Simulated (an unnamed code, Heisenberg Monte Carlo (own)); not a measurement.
# Li2CoCl4: checking a spin model with pencil and paper

Given the computed couplings of Li2CoCl4, work out by hand what they imply, and check the program's own numbers.

Calculated with the unnamed code; PBEsol with U = 3.5 eV on Co d; plane-wave spin-polarised DFT, collinear, default PAW files, exchange couplings from one run's states.

**Measured values to reproduce.**

“Zero-field magnetic structure and metamagnetic phase transitions of the cobalt chain compound Li2CoCl4” (2023, arxiv:2307.06899) reports for Li2CoCl4, low temperature orthorhombic, by magnetic susceptibility (powder from solidified melt): ordering temperature (Neel temperature at 1 kOe) 6.8 K [from the susceptibility peak in a 1 kOe field, not zero field].

In doubt: couplings from runs with rigid moments are approximate, which bears on exchange couplings and what follows from them.

## Step 1: Starting point

It takes space group Cmmm (No. 65, orthorhombic). The conventional cell has a = 7.238 Å, b = 9.831 Å, c = 3.589 Å, α = 90.00°, β = 90.00°, γ = 90.00°. Nearest to Li lie 6 Cl at 2.46 to 2.55 Å. Nearest to Co lie 6 Cl at 2.30 to 2.44 Å. Nearest to Cl lie 2 Co at 2.44 Å and 2 Li at 2.46 Å. Nearest to Cl lie 1 Co at 2.30 Å and 4 Li at 2.55 Å. Farther neighbours and most contacts between anions are not listed.

## Step 2: Given

input.yaml

```yaml
crystal:
  lattice:
    - [7.23844348, -9.83113578, 0.0]
    - [7.23844348, 0.0, 0.0]
    - [0.0, 0.0, 3.58948008]
  atoms:
    - { symbol: Li, position: [0.25, 0.0, 0.5] }
    - { symbol: Li, position: [0.75, 0.0, 0.5] }
    - { symbol: Li, position: [0.75, 0.5, 0.5] }
    - { symbol: Li, position: [0.25, 0.5, 0.5] }
    - { symbol: Co, position: [0.0, 0.0, 0.0], spin: 2.5 }
    - { symbol: Co, position: [0.5, 0.0, 0.0], spin: -2.5 }
    - { symbol: Cl, position: [0.0, 0.77130017, 0.5] }
    - { symbol: Cl, position: [0.5, 0.77130017, 0.5] }
    - { symbol: Cl, position: [0.2664696, 0.2335304, 0.0] }
    - { symbol: Cl, position: [0.7664696, 0.2335304, 0.0] }
    - { symbol: Cl, position: [0.0, 0.22869983, 0.5] }
    - { symbol: Cl, position: [0.5, 0.22869983, 0.5] }
    - { symbol: Cl, position: [0.7335304, 0.7664696, 0.0] }
    - { symbol: Cl, position: [0.2335304, 0.7664696, 0.0] }
magnetization:
  spin_polarized: true
kpoints:
  mp_grid: { grid: [3, 6, 8] }
  band_path:
    path:
      - [0.0, 0.0, 0.0]
      - [0.0, 0.0, 0.5]
      - [0.5, 0.5, 0.5]
      - [0.5, 0.5, 0.0]
      - [0.0, 0.0, 0.0]
      - [-0.5, 0.0, 0.0]
      - [-0.5, 0.0, 0.5]
    npoints: 11
hamiltonian:
  xc: pbesol
  hubbard:
    sites: [{ species: Co, l: d, u_eff: 3.5, starting_ns: occupation_matrices }]
    projectors: ortho-atomic
scf:
  occupations: { method: fermi_dirac, width: 0.1 }
  lower_state_search: "off"
output:
  write_bands: true
  eigenstates:
    nscf_kmesh: { grid: [3, 6, 10] }
    top_band: c76
    exchange_couplings: { magnetic: [{ species: Co }], moments: constrained }
checkpoint:
  read: ground.run
```

Started as:

```console
dft run input.yaml --threads 4 --pin off --max-ram 8192MiB --backend cpu --events-out ev --progress --plain --runs-dir out
```

Numbers of over 12 decimals in the logs are rounded to 6 here.

The log of the run:

```text
Warning: crystal.symmetry: narrowed to the stabiliser of the occupation matrices — unitary ops 8 → 4, anti-unitary 8 → 4; lowered by the specified shells (site 4, l: d), (site 5, l: d); largest admitted image defect 1.3e-15, smallest excluded 5.7e-1 — at a splitting's scale: the group the occupation matrices' own texture admits
[...]
k-point 0 ↑: bands = [... 47 lower, 2.8265, 3.1900, 3.3498, 3.4743, 6.1899, 6.8545, 6.9288, 8.8024, ... 13 higher]
  k-point 1 ↑: bands = [... 47 lower, 2.8062, 3.0470, 3.2516, 3.4339, 6.1944, 6.8315, 6.8527, 9.2530, ... 13 higher]
  k-point 2 ↑: bands = [... 47 lower, 2.8954, 2.9145, 3.1914, 3.5139, 6.1782, 6.7967, 6.8149, 10.1549, ... 13 higher]
  k-point 49 ↓: bands = [... 47 lower, 2.9491, 2.9530, 3.3614, 3.4685, 6.1173, 6.7114, 6.9687, 9.9397, ... 13 higher]
Occupation matrices written to <dir>
[key lines of the parts left out:]
SCF converged after 13 iterations
Magnetization: 0.0000 μB (51.0000 up, 51.0000 down)
Free energy (F): -19500.435471 eV
Fermi energy:    4.852558 eV
```

Wall time 21 min (4 threads of Arm Neoverse V1, shared host); peak memory 4.2 GiB; 83 min of CPU time.

This run about the antiferromagnetic state, at constrained moments, gave the couplings below. The convention is E = −Σ J_ij e_i·e_j over ordered pairs of unit vectors, so every pair counts twice and J > 0 favours parallel moments. The Co atoms that carry the moments see the same couplings, so one of them stands for all; s is +1 for neighbours whose moment is parallel in this state and −1 for opposed ones.

| distance (Å) | neighbours z | s | J (meV) |
| --- | --- | --- | --- |
| 3.59 | 2 | +1 | 0.72 |
| 6.10 | 2 | -1 | 0.00015 |
| 6.10 | 2 | -1 | -0.0216 |
| 7.08 | 4 | -1 | -0.194 |
| 7.08 | 4 | -1 | -0.204 |
| 7.18 | 2 | +1 | -0.258 |
| 7.24 | 2 | +1 | -0.0581 |

Shells beyond 7.24 Å are left out: from this cut on the running sum stays, over the next shells, within 2.5 % of the sum out to 10.8 Å, so closeness to the program's value is partly built in; the exercise shows the formula.

## Step 3: Mean-field temperature

In mean field each spin sees h = 2 J₀ m along its own direction, with J₀ = Σ z s J (the 2 comes from counting each pair twice). For classical unit spins m = coth x − 1/x with x = h/k_BT, which is x/3 for small x, so order sets in at k_BT = 2 J₀/3.

| distance (Å) | z × s × J | term (meV) | running J₀ (meV) | 2 J₀/3k_B (K) |
| --- | --- | --- | --- | --- |
| 3.59 | 2 × (+1) × (0.72) | 1.44 | 1.44 | 11.1 |
| 6.10 | 2 × (-1) × (0.00015) | -3.0e-4 | 1.44 | 11.1 |
| 6.10 | 2 × (-1) × (-0.0216) | 0.0432 | 1.48 | 11.5 |
| 7.08 | 4 × (-1) × (-0.194) | 0.776 | 2.26 | 17.5 |
| 7.08 | 4 × (-1) × (-0.204) | 0.816 | 3.07 | 23.8 |
| 7.18 | 2 × (+1) × (-0.258) | -0.516 | 2.56 | 19.8 |
| 7.24 | 2 × (+1) × (-0.0581) | -0.116 | 2.44 | 18.9 |

With k_B = 0.08617 meV/K: T = 2 × 2.443 / (3 × 0.08617) = 18.9 K. The program, summing all shells, gives 18.6 K.

## Step 4: Energies of other orders

The energy of a collinear order is −Σ z s J a spin, with the signs s of that order. Summed by program over every pair out to 10.8 Å, against the free energies of self-consistent runs at a smearing of 0.1 eV (meV a magnetic atom, above «antiferro q=(1/2,1/2,0) +−»; q in fractions of the reciprocal vectors of the smallest cell):

| typed order | from the couplings | self-consistent | largest moment (μB) |
| --- | --- | --- | --- |
| antiferro q=(0,1/2,0) +− | 1.25 | 1.24 | 2.54 |
| ferro + | 3.28 | 3.33 | 2.54 |
| antiferro q=(1/2,1/2,1/2) +− | 5.97 | 5.63 | 2.54 |

## Step 5: Results

| Item | Value |
| --- | --- |
| J₀ from the table | 2.44 meV |
| mean-field temperature by hand | 18.9 K |
| mean-field temperature of the program | 18.6 K |

**Reading.** The table gives J₀ = 2.44 meV and a mean-field temperature of 18.9 K, 1.8 % from the program's value. Summed by distance, the neighbours at 7.08 Å support the order most, with 1.59 meV. The negative terms, 3 of 7, work against the order and lower J₀ by 0.633 meV together. The couplings miss the energies of the other orders by up to 6 %; leaving out the last 1 Å of pairs moves the sums by up to 0.0244 meV. Fluctuations lower the estimate: 11.3 K by Tyablikov, 12.3 K by Monte Carlo (own code), smoothed heat-capacity peak and 13.5 K by its susceptibility peak, against 18.6 K in mean field. Possible causes of the miss against experiment: the U used is a customary value; the cell is not a measured one.

To bear in mind: The temperatures are classical; the common factor (S+1)/S = 1.7 would raise each of them and widen every miss. On simple test lattices, Monte Carlo cells of this size put the heat-capacity peak about 5 % under the transition. In sibling runs with other settings (the kind of rotation and strain; 7 of 7 at rigid moments) this order is in none of them the lowest by its couplings. This exercise is set only for crystals whose listed pairs give the program's mean-field value within 4 %, so that agreement is no test of the method. Temperatures are for classical spins of fixed length. The cell is a computed entry of a database, at its computed volume; whether it is the phase that this substance takes at low temperature was not checked, so the results belong to this structure alone. The program's own search for lower states was off in the run that this rests on.

Computed beside measured:

```
                quantity  measured  mean field, by hand       Tyablikov  Monte Carlo (own code), smoothed heat-capacity peak  its susceptibility peak
ordering temperature (K)       6.8      18.9 (+177.9 %)  11.3 (+65.9 %)                                       12.3 (+80.7 %)           13.5 (+98.9 %)
```

Measured values from arxiv:2307.06899 (2023).

How well it matches: For the ordering temperature, of the levels listed nearest comes Tyablikov (+65.9 %) and farthest mean field, by hand (+177.9 %). No cell relaxation is part of this session.

[Logs and program files are shortened in this print: banners, set-up blocks, solver, clock and traceback lines can be left out without a mark of their own.]

[Logs are printed without paths, hosts, clocks, repeated set-up lines and the standing remarks that a program may print on its own settings, such as how far it seeks lower states.]

[Hosts, paths, dates, database ids (printed as entryN), source tags and the programs' standing remarks are cut or masked in the printed files.]

[Where a cell is said to come from a database of computed structures, the database is the Materials Project.]
